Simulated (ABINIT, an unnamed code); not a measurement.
# Rb (Im-3m): phonons and their coupling to the electrons, part 3 of 7

Aim: phonons of metallic Rb (Im-3m) and how strongly they couple to the electrons.

ABINIT 10.8.3; DFT PBE, scalar-relativistic, plane waves, PseudoDojo norm-conserving pseudopotentials.

So far. Step 3 (Relaxation): The volume changes by +3.9 % in this run and stands +3.9 % from the first cell. Step 4 (Self-consistent run for the response): The cell stands at -0.23 GPa: the relaxation ran with a smoothed and higher cutoff and on another k mesh. The relaxed cell has a = 5.677 Å (conventional setting).

The database entry behind the starting cell lists a temperature near 78 K, so it need not match the best structure at ambient conditions.

## (6) Phonons on a q mesh

Linear response treats each wavevector of the 6×6×6 mesh in the unit cell; the first-order potentials are kept for the electron-phonon matrix elements.

Input file dfpt_q.abi:

```
ndtset 15

# wavevectors
qpt1 0.1666666667 0.0 0.0
qpt2 0.3333333333 0.0 0.0
qpt3 0.5 0.0 0.0
qpt4 0.1666666667 0.1666666667 0.0
qpt5 0.3333333333 0.1666666667 0.0
qpt6 0.3333333333 0.3333333333 0.0
qpt7 0.1666666667 0.1666666667 0.1666666667
qpt8 0.3333333333 0.1666666667 0.1666666667
qpt9 -0.1666666667 0.1666666667 0.1666666667
qpt10 -0.3333333333 0.3333333333 0.1666666667
qpt11 0.5 0.5 0.1666666667
qpt12 -0.3333333333 0.5 0.1666666667
qpt13 -0.3333333333 0.3333333333 0.3333333333
qpt14 0.5 0.5 0.3333333333
qpt15 0.5 0.5 0.5

# displacements
getwfk_filepath "gso_WFK"
getwfq_filepath "gso_WFK"
kptopt 3
nqpt 1
rfphon 1
rfatpol 1 1
rfdir 1 1 1
tolvrs 1.0d-10
prtwf 0
prtpot 1

# basis, mesh and filling
ecut 20.0
ngkpt 12 12 12
nshiftk 1
shiftk 0.0 0.0 0.0
istwfk *1
occopt 7
tsmear 0.01
nband 10
nstep 100
diemac 1000000.0
prtebands 0
prtgsr 0

# cell and atoms
acell 3*1.0 Angstrom
rprim 
    -2.838323223 2.838323223 2.838323223
    2.838323223 -2.838323223 2.838323223
    2.838323223 2.838323223 -2.838323223
ntypat 1
znucl 37
natom 1
typat 1
xred 
    0.0 0.0 0.0
pp_dirpath "./pseudo"
pseudos "Rb.upf"
```

On the command line:

```bash
OMP_NUM_THREADS=1 mpirun -n 16 abinit dfpt_q.abi > dfpt_q.log
```

Numbers of over 12 decimals in the logs are rounded to 6 here.

dfpt_q.abo, the main output file:

```text
[banners, grids, parts of the stress and lines that vanish by symmetry left out]
- input  file    -> dfpt_q.abi
- output file    -> dfpt_q.abo
- root for input  files -> dfpt_qi
[...]
DATASET    1 : space group Im -3 m (#229); Bravais cI (body-center cubic)
[...]
nfft =       64000          nkpt =        1728
[...]
DATASET    2 : space group Im -3 m (#229); Bravais cI (body-center cubic)
[...]
nfft =       64000          nkpt =        1728
[...]
DATASET    3 : space group Im -3 m (#229); Bravais cI (body-center cubic)
[...]
nfft =       64000          nkpt =        1728
[...]
DATASET    4 : space group Im -3 m (#229); Bravais cI (body-center cubic)
[...]
nfft =       64000          nkpt =        1728
[...]
DATASET   14 : space group Im -3 m (#229); Bravais cI (body-center cubic)
[...]
nfft =       64000          nkpt =        1728
[...]
DATASET   15 : space group Im -3 m (#229); Bravais cI (body-center cubic)
[...]
nfft =       64000          nkpt =        1728
[...]
== DATASET  1 ==================================================================
[...]
cutoff_energies: {ecut:  20.0, pawecutdg:  -1.0, }
[...]
Perturbation : displacement of atom   1   along direction   1
[...]
-ETOT  1   1.763520     -1.680E+03 4.725E+00 5.053E+04
 ETOT  2  0.397438     -1.366E+00 2.627E-02 1.623E+04
 ETOT  3  0.155727     -2.417E-01 5.021E-04 2.126E+03
 ETOT  4  0.130087     -2.564E-02 5.206E-05 5.413E+02
 ETOT  5  0.121994     -8.093E-03 1.492E-05 3.414E+00
[...]
At SCF step   17       vres2   =  3.71E-12 < tolvrs=  1.00E-10 =>converged.
[...]
Perturbation : displacement of atom   1   along direction   2
[...]
-ETOT  1  0.955702     -1.589E+03 4.728E+00 1.312E+03
[...]
At SCF step   13       vres2   =  5.26E-11 < tolvrs=  1.00E-10 =>converged.
[...]
Phonon wavevector (reduced coordinates) :  0.16667  0.00000  0.00000
 Phonon energies in Hartree :
[...]
Phonon frequencies in cm-1    :
-  4.934989E+00  1.490569E+01  2.332406E+01
[...]
== DATASET  2 ==================================================================
[...]
cutoff_energies: {ecut:  20.0, pawecutdg:  -1.0, }
[...]
Perturbation : displacement of atom   1   along direction   1
[...]
-ETOT  1   1.518219     -1.676E+03 4.724E+00 5.557E+03
[...]
At SCF step   15       vres2   =  3.93E-11 < tolvrs=  1.00E-10 =>converged.
[...]
Perturbation : displacement of atom   1   along direction   2
[...]
-ETOT  1   1.017901     -1.593E+03 4.723E+00 1.300E+03
[...]
At SCF step   13       vres2   =  5.53E-11 < tolvrs=  1.00E-10 =>converged.
[...]
Phonon wavevector (reduced coordinates) :  0.33333  0.00000  0.00000
 Phonon energies in Hartree :
[...]
Phonon frequencies in cm-1    :
-  8.138723E+00  2.588958E+01  4.086560E+01
[...]
== DATASET  3 ==================================================================
[...]
cutoff_energies: {ecut:  20.0, pawecutdg:  -1.0, }
[...]
Perturbation : displacement of atom   1   along direction   1
[...]
-ETOT  1   1.492273     -1.675E+03 4.729E+00 1.789E+03
[...]
Perturbation : displacement of atom   1   along direction   2
[...]
-ETOT  1   1.046573     -1.595E+03 4.722E+00 1.283E+03
[...]
Phonon wavevector (reduced coordinates) :  0.50000  0.00000  0.00000
 Phonon energies in Hartree :
[...]
Phonon frequencies in cm-1    :
-  9.242785E+00  2.995527E+01  4.726442E+01
[...]
== DATASET  4 ==================================================================
[...]
cutoff_energies: {ecut:  20.0, pawecutdg:  -1.0, }
[...]
Perturbation : displacement of atom   1   along direction   1
[...]
-ETOT  1   1.187460     -1.623E+03 4.726E+00 3.822E+03
[...]
Perturbation : displacement of atom   1   along direction   3
[...]
-ETOT  1  0.993506     -1.592E+03 4.729E+00 1.308E+03
[...]
Phonon wavevector (reduced coordinates) :  0.16667  0.16667  0.00000
 Phonon energies in Hartree :
[...]
Phonon frequencies in cm-1    :
-  1.371554E+01  2.264621E+01  3.629762E+01
[...]
== DATASET  5 ==================================================================
[...]
Perturbation : displacement of atom   1   along direction   1
[...]
-ETOT  1   1.338449     -1.653E+03 4.731E+00 1.740E+03
[...]
Perturbation : displacement of atom   1   along direction   2
[...]
-ETOT  1   1.119984     -1.612E+03 4.728E+00 1.374E+03
[...]
Perturbation : displacement of atom   1   along direction   3
[...]
-ETOT  1   1.050977     -1.595E+03 4.730E+00 1.301E+03
[...]
Phonon wavevector (reduced coordinates) :  0.33333  0.16667  0.00000
 Phonon energies in Hartree :
[...]
Phonon frequencies in cm-1    :
-  1.641224E+01  3.189350E+01  4.460167E+01
[...]
== DATASET  6 ==================================================================
[...]
Perturbation : displacement of atom   1   along direction   1
[...]
-ETOT  1   1.317348     -1.648E+03 4.731E+00 1.337E+03
[...]
Perturbation : displacement of atom   1   along direction   3
[...]
-ETOT  1   1.069268     -1.596E+03 4.730E+00 1.289E+03
[...]
Phonon wavevector (reduced coordinates) :  0.33333  0.33333  0.00000
 Phonon energies in Hartree :
[...]
Phonon frequencies in cm-1    :
-  1.992888E+01  4.089170E+01  4.089170E+01
[...]
== DATASET  7 ==================================================================
[...]
Perturbation : displacement of atom   1   along direction   1
[...]
-ETOT  1   1.132734     -1.616E+03 4.727E+00 1.509E+03
[...]
Phonon wavevector (reduced coordinates) :  0.16667  0.16667  0.16667
 Phonon energies in Hartree :
[...]
Phonon frequencies in cm-1    :
-  2.509148E+01  2.509148E+01  4.256632E+01
[...]
== DATASET  8 ==================================================================
[...]
Phonon wavevector (reduced coordinates) :  0.33333  0.16667  0.16667
 Phonon energies in Hartree :
[...]
Phonon frequencies in cm-1    :
-  2.617175E+01  3.412260E+01  4.189801E+01
[...]
== DATASET  9 ==================================================================
[...]
Phonon wavevector (reduced coordinates) : -0.16667  0.16667  0.16667
 Phonon energies in Hartree :
[...]
Phonon frequencies in cm-1    :
-  2.121894E+01  2.121894E+01  2.478298E+01
[...]
== DATASET 10 ==================================================================
[...]
Phonon wavevector (reduced coordinates) : -0.33333  0.33333  0.16667
 Phonon energies in Hartree :
[...]
Phonon frequencies in cm-1    :
-  2.240069E+01  3.029717E+01  4.008715E+01
[...]
== DATASET 11 ==================================================================
[...]
Perturbation : displacement of atom   1   along direction   3
[...]
-ETOT  1   1.131375     -1.607E+03 4.728E+00 1.287E+03
[...]
Phonon wavevector (reduced coordinates) :  0.50000  0.50000  0.16667
 Phonon energies in Hartree :
[...]
Phonon frequencies in cm-1    :
-  2.223551E+01  3.398196E+01  4.640483E+01
[...]
== DATASET 12 ==================================================================
[...]
Perturbation : displacement of atom   1   along direction   1
[...]
-ETOT  1   1.311788     -1.638E+03 4.729E+00 1.347E+03
[...]
Perturbation : displacement of atom   1   along direction   2
[...]
-ETOT  1   1.449404     -1.658E+03 4.733E+00 1.497E+03
[...]
Perturbation : displacement of atom   1   along direction   3
[...]
-ETOT  1   1.125523     -1.604E+03 4.730E+00 1.295E+03
[...]
Phonon wavevector (reduced coordinates) : -0.33333  0.50000  0.16667
 Phonon energies in Hartree :
[...]
Phonon frequencies in cm-1    :
-  2.627970E+01  3.884633E+01  4.392631E+01
[...]
== DATASET 13 ==================================================================
[...]
Perturbation : displacement of atom   1   along direction   1
[...]
-ETOT  1   1.323146     -1.635E+03 4.729E+00 1.438E+03
[...]
Phonon wavevector (reduced coordinates) : -0.33333  0.33333  0.33333
 Phonon energies in Hartree :
[...]
Phonon frequencies in cm-1    :
-  3.774640E+01  3.774640E+01  3.906631E+01
[...]
== DATASET 14 ==================================================================
[...]
cutoff_energies: {ecut:  20.0, pawecutdg:  -1.0, }
[...]
Perturbation : displacement of atom   1   along direction   1
[...]
-ETOT  1   1.445120     -1.643E+03 4.725E+00 1.280E+03
[...]
Perturbation : displacement of atom   1   along direction   3
[...]
-ETOT  1   1.321264     -1.626E+03 4.731E+00 1.304E+03
[...]
At SCF step   14       vres2   =  2.07E-11 < tolvrs=  1.00E-10 =>converged.
[...]
Phonon wavevector (reduced coordinates) :  0.50000  0.50000  0.33333
 Phonon energies in Hartree :
[...]
Phonon frequencies in cm-1    :
-  3.766815E+01  4.100154E+01  4.484119E+01
[...]
== DATASET 15 ==================================================================
[...]
cutoff_energies: {ecut:  20.0, pawecutdg:  -1.0, }
[...]
Perturbation : displacement of atom   1   along direction   1
[...]
-ETOT  1   1.472508     -1.634E+03 4.726E+00 1.273E+03
[...]
ETOT 10  0.543775      4.957E-11 1.308E-12 1.893E-09
 ETOT 11  0.543775     -5.230E-12 4.866E-14 7.893E-11
 At SCF step   11       vres2   =  7.89E-11 < tolvrs=  1.00E-10 =>converged.
[...]
Phonon wavevector (reduced coordinates) :  0.50000  0.50000  0.50000
 Phonon energies in Hartree :
[...]
Phonon frequencies in cm-1    :
-  4.413580E+01  4.413580E+01  4.413580E+01
[...]
fcart2     0.0000000000E+00  0.0000000000E+00  0.0000000000E+00
            fcart3     0.0000000000E+00  0.0000000000E+00  0.000000
================================================================================
```

Numbers from this step:

- lowest mode on the q mesh (acoustic ones at the zone centre apart): 4.93 cm⁻¹

Frequencies (cm⁻¹) before the sum rule at the irreducible wavevectors but Γ, which is solved apart; negative means imaginary. Frequencies by wavevector:

| q (fractions) | star | mode 1 | mode 2 | mode 3 |
| --- | --- | --- | --- | --- |
| 0.1667 0 0 | 12 | 4.93 | 14.91 | 23.32 |
| 0.3333 0 0 | 12 | 8.14 | 25.89 | 40.87 |
| 0.5 0 0 | 6 | 9.24 | 29.96 | 47.26 |
| 0.1667 0.1667 0 | 24 | 13.72 | 22.65 | 36.3 |
| 0.3333 0.1667 0 | 48 | 16.41 | 31.89 | 44.6 |
| 0.3333 0.3333 0 | 8 | 19.93 | 40.89 | 40.89 |
| 0.1667 0.1667 0.1667 | 8 | 25.09 | 25.09 | 42.57 |
| 0.3333 0.1667 0.1667 | 12 | 26.17 | 34.12 | 41.9 |
| -0.1667 0.1667 0.1667 | 6 | 21.22 | 21.22 | 24.78 |
| -0.3333 0.3333 0.1667 | 24 | 22.4 | 30.3 | 40.09 |
| 0.5 0.5 0.1667 | 12 | 22.24 | 33.98 | 46.4 |
| -0.3333 0.5 0.1667 | 24 | 26.28 | 38.85 | 43.93 |
| -0.3333 0.3333 0.3333 | 6 | 37.75 | 37.75 | 39.07 |
| 0.5 0.5 0.3333 | 12 | 37.67 | 41 | 44.84 |
| 0.5 0.5 0.5 | 1 | 44.14 | 44.14 | 44.14 |

## (7) Dispersion

anaddb transforms the dynamical matrices to force constants and back along the path; points of the mesh come back as solved, but for the sum rule and, in polar crystals, the LO-TO term at Γ; the rest is interpolation.

Input file anaddb.abi:

```
ddb_filepath "all_DDB"
output_file "anaddb.abo"
outdata_prefix "anaddb"
ifcflag 1
ngqpt 6 6 6
nqshft 1
q1shft 0.0 0.0 0.0
asr 1
chneut 0
dipdip 0
dipquad 0
quadquad 0
enunit 0
eivec 0
nph1l 62
qph1l 
    0.0 0.0 0.0 1.0
    0.05 -0.05 0.05 1.0
    0.1 -0.1 0.1 1.0
    0.15 -0.15 0.15 1.0
    0.2 -0.2 0.2 1.0
    0.25 -0.25 0.25 1.0
    0.3 -0.3 0.3 1.0
    0.35 -0.35 0.35 1.0
    0.4 -0.4 0.4 1.0
    0.45 -0.45 0.45 1.0
    0.5 -0.5 0.5 1.0
    0.45 -0.45 0.5 1.0
    0.4 -0.4 0.5 1.0
    0.35 -0.35 0.5 1.0
    0.3 -0.3 0.5 1.0
    0.25 -0.25 0.5 1.0
    0.2 -0.2 0.5 1.0
    0.15 -0.15 0.5 1.0
    0.1 -0.1 0.5 1.0
    0.05 -0.05 0.5 1.0
    0.0 0.0 0.5 1.0
    0.0 0.0 0.45 1.0
    0.0 0.0 0.4 1.0
    0.0 0.0 0.35 1.0
    0.0 0.0 0.3 1.0
    0.0 0.0 0.25 1.0
    0.0 0.0 0.2 1.0
    0.0 0.0 0.15 1.0
    0.0 0.0 0.1 1.0
    0.0 0.0 0.05 1.0
    0.0 0.0 0.0 1.0
    0.025 0.025 0.025 1.0
    0.05 0.05 0.05 1.0
    0.075 0.075 0.075 1.0
    0.1 0.1 0.1 1.0
    0.125 0.125 0.125 1.0
    0.15 0.15 0.15 1.0
    0.175 0.175 0.175 1.0
    0.2 0.2 0.2 1.0
    0.225 0.225 0.225 1.0
    0.25 0.25 0.25 1.0
    0.275 0.175 0.275 1.0
    0.3 0.1 0.3 1.0
    0.325 0.025 0.325 1.0
    0.35 -0.05 0.35 1.0
    0.375 -0.125 0.375 1.0
    0.4 -0.2 0.4 1.0
    0.425 -0.275 0.425 1.0
    0.45 -0.35 0.45 1.0
    0.475 -0.425 0.475 1.0
    0.5 -0.5 0.5 1.0
    0.25 0.25 0.25 1.0
    0.225 0.225 0.275 1.0
    0.2 0.2 0.3 1.0
    0.175 0.175 0.325 1.0
    0.15 0.15 0.35 1.0
    0.125 0.125 0.375 1.0
    0.1 0.1 0.4 1.0
    0.075 0.075 0.425 1.0
    0.05 0.05 0.45 1.0
    0.025 0.025 0.475 1.0
    0.0 0.0 0.5 1.0
```

Input file mrgddb.in:

```
all_DDB
merged
16
dfpt_gammao_DDB
dfpt_qo_DS1_DDB
dfpt_qo_DS2_DDB
dfpt_qo_DS3_DDB
dfpt_qo_DS4_DDB
dfpt_qo_DS5_DDB
dfpt_qo_DS6_DDB
dfpt_qo_DS7_DDB
dfpt_qo_DS8_DDB
dfpt_qo_DS9_DDB
dfpt_qo_DS10_DDB
dfpt_qo_DS11_DDB
dfpt_qo_DS12_DDB
dfpt_qo_DS13_DDB
dfpt_qo_DS14_DDB
dfpt_qo_DS15_DDB
```

On the command line:

```bash
mrgddb < mrgddb.in > mrgddb.log
OMP_NUM_THREADS=1 anaddb anaddb.abi > anaddb.log
```

anaddb.abo, the main output file:

```text
[banners, grids, parts of the stress and lines that vanish by symmetry left out]
-outvars_anaddb: echo values of input variables ----------------------

 Flags :
[...]
Phonon wavevector (reduced coordinates) :  0.00000  0.00000  0.00000
 Phonon energies in Hartree :
[...]
Phonon frequencies in cm-1    :
-  0.000000E+00  0.000000E+00  0.000000E+00
[...]
Phonon wavevector (reduced coordinates) :  0.05000 -0.05000  0.05000
 Phonon energies in Hartree :
[...]
Phonon frequencies in cm-1    :
-  6.567764E+00  6.567764E+00  8.078930E+00
[...]
Phonon wavevector (reduced coordinates) :  0.10000 -0.10000  0.10000
 Phonon energies in Hartree :
[...]
Phonon frequencies in cm-1    :
-  1.300663E+01  1.300663E+01  1.576769E+01
[...]
Phonon wavevector (reduced coordinates) :  0.15000 -0.15000  0.15000
 Phonon energies in Hartree :
[...]
Phonon frequencies in cm-1    :
-  1.920354E+01  1.920354E+01  2.268408E+01
  Phonon wavevector (reduced coordinates) :  0.20000 -0.20000  0.20000
 Phonon energies in Hartree :
[...]
Phonon frequencies in cm-1    :
-  2.504610E+01  2.504610E+01  2.854666E+01
  Phonon wavevector (reduced coordinates) :  0.25000 -0.25000  0.25000
 Phonon energies in Hartree :
[...]
Phonon frequencies in cm-1    :
-  3.039302E+01  3.039302E+01  3.328220E+01
  Phonon wavevector (reduced coordinates) :  0.30000 -0.30000  0.30000
 Phonon energies in Hartree :
[...]
Phonon frequencies in cm-1    :
-  3.507189E+01  3.507189E+01  3.701923E+01
  Phonon wavevector (reduced coordinates) :  0.35000 -0.35000  0.35000
 Phonon energies in Hartree :
[...]
Phonon frequencies in cm-1    :
-  3.891040E+01  3.891040E+01  3.995148E+01
  Phonon wavevector (reduced coordinates) :  0.40000 -0.40000  0.40000
 Phonon energies in Hartree :
[...]
Phonon frequencies in cm-1    :
-  4.176538E+01  4.176538E+01  4.217451E+01
  Phonon wavevector (reduced coordinates) :  0.45000 -0.45000  0.45000
 Phonon energies in Hartree :
[...]
Phonon frequencies in cm-1    :
-  4.352825E+01  4.352825E+01  4.361759E+01
  Phonon wavevector (reduced coordinates) :  0.50000 -0.50000  0.50000
 Phonon energies in Hartree :
[...]
Phonon frequencies in cm-1    :
-  4.412508E+01  4.412508E+01  4.412508E+01
  Phonon wavevector (reduced coordinates) :  0.45000 -0.45000  0.50000
 Phonon energies in Hartree :
[...]
Phonon frequencies in cm-1    :
-  4.350506E+01  4.382702E+01  4.419179E+01
  Phonon wavevector (reduced coordinates) :  0.40000 -0.40000  0.50000
 Phonon energies in Hartree :
[...]
Phonon frequencies in cm-1    :
-  4.169335E+01  4.295167E+01  4.438835E+01
  Phonon wavevector (reduced coordinates) :  0.35000 -0.35000  0.50000
 Phonon energies in Hartree :
[...]
Phonon frequencies in cm-1    :
-  3.881967E+01  4.155569E+01  4.470298E+01
[...]
Phonon wavevector (reduced coordinates) :  0.17500  0.17500  0.32500
 Phonon energies in Hartree :
[...]
Phonon frequencies in cm-1    :
-  2.715159E+01  3.431142E+01  4.133678E+01
  Phonon wavevector (reduced coordinates) :  0.15000  0.15000  0.35000
 Phonon energies in Hartree :
[...]
Phonon frequencies in cm-1    :
-  2.411360E+01  3.365604E+01  4.290750E+01
  Phonon wavevector (reduced coordinates) :  0.12500  0.12500  0.37500
 Phonon energies in Hartree :
[...]
Phonon frequencies in cm-1    :
-  2.097606E+01  3.288482E+01  4.423909E+01
  Phonon wavevector (reduced coordinates) :  0.10000  0.10000  0.40000
 Phonon energies in Hartree :
[...]
Phonon frequencies in cm-1    :
-  1.781752E+01  3.205687E+01  4.532840E+01
  Phonon wavevector (reduced coordinates) :  0.07500  0.07500  0.42500
 Phonon energies in Hartree :
[...]
Phonon frequencies in cm-1    :
-  1.476172E+01  3.125190E+01  4.617371E+01
  Phonon wavevector (reduced coordinates) :  0.05000  0.05000  0.45000
 Phonon energies in Hartree :
[...]
Phonon frequencies in cm-1    :
-  1.202206E+01  3.056739E+01  4.677526E+01
  Phonon wavevector (reduced coordinates) :  0.02500  0.02500  0.47500
 Phonon energies in Hartree :
[...]
Phonon frequencies in cm-1    :
-  9.980245E+00  3.010388E+01  4.713483E+01
  Phonon wavevector (reduced coordinates) :  0.00000  0.00000  0.50000
 Phonon energies in Hartree :
[...]
Phonon frequencies in cm-1    :
-  9.191421E+00  2.993946E+01  4.725440E+01
-
```

This step gave:

* lowest frequency on the path: 0 cm⁻¹

Anaddb. The phonon branches at the labelled points (cm⁻¹):

| point | branch 1 | branch 2 | branch 3 |
| --- | --- | --- | --- |
| Γ | 0 | 0 | 0 |
| halfway | 30 | 30 | 33 |
| H | 44 | 44 | 44 |
| halfway | 31 | 38 | 46 |
| N | 9 | 30 | 47 |
| halfway | 7 | 21 | 33 |
| Γ | 0 | 0 | 0 |
| halfway | 19 | 19 | 38 |
| P | 35 | 35 | 35 |
| halfway | 24 | 42 | 42 |
| H | 44 | 44 | 44 |
| jump to P | 35 | 35 | 35 |
| halfway | 21 | 33 | 44 |
| N | 9 | 30 | 47 |

The phonon branches as a text plot (rows in cm⁻¹):

```
     46 |                ******                                **
     44 |          ******      *                       ****   *
     42 |         *   **        *           ***     ***  *   *
     40 |        *      *                          *    *   *
     38 |        *     * *                 *   *  *        *
     36 |       *                                *
     34 |       *       * *                     *      *   ***
     33 |     **                 *        *    *           *  *
     31 |     **         * ****               *  *             **
     29 |    *                 *                      *
     27 |                 *     * *      *   *              *
     25 |    *                                    *          *
     23 |   *                               *        *
     21 |                        * *               **
     19 |   *                           *  *                  *
     17 |  *                      *
     15 |                  *        *     *
     13 |  *                       *                           *
     11 |                   *            *                      *
      9 | *                  ****   *  *
      7 | *                      *   *  *
      5 |                         ** *
      3 |                           *  *
      1 |*                           **
         Γ           H       N        Γ         P        H|P    N
```

All branches are real along the path.

(Part 3 of 7 ends here.)

[Host names and launcher messages were left out of these logs when they were recorded.]

[Logs are printed without paths, hosts, clocks, repeated set-up lines and the standing remarks that a program may print on its own settings, such as how far it seeks lower states.]

[Hosts, paths, dates, database ids (printed as entryN), source tags and the programs' standing remarks are cut or masked in the printed files.]
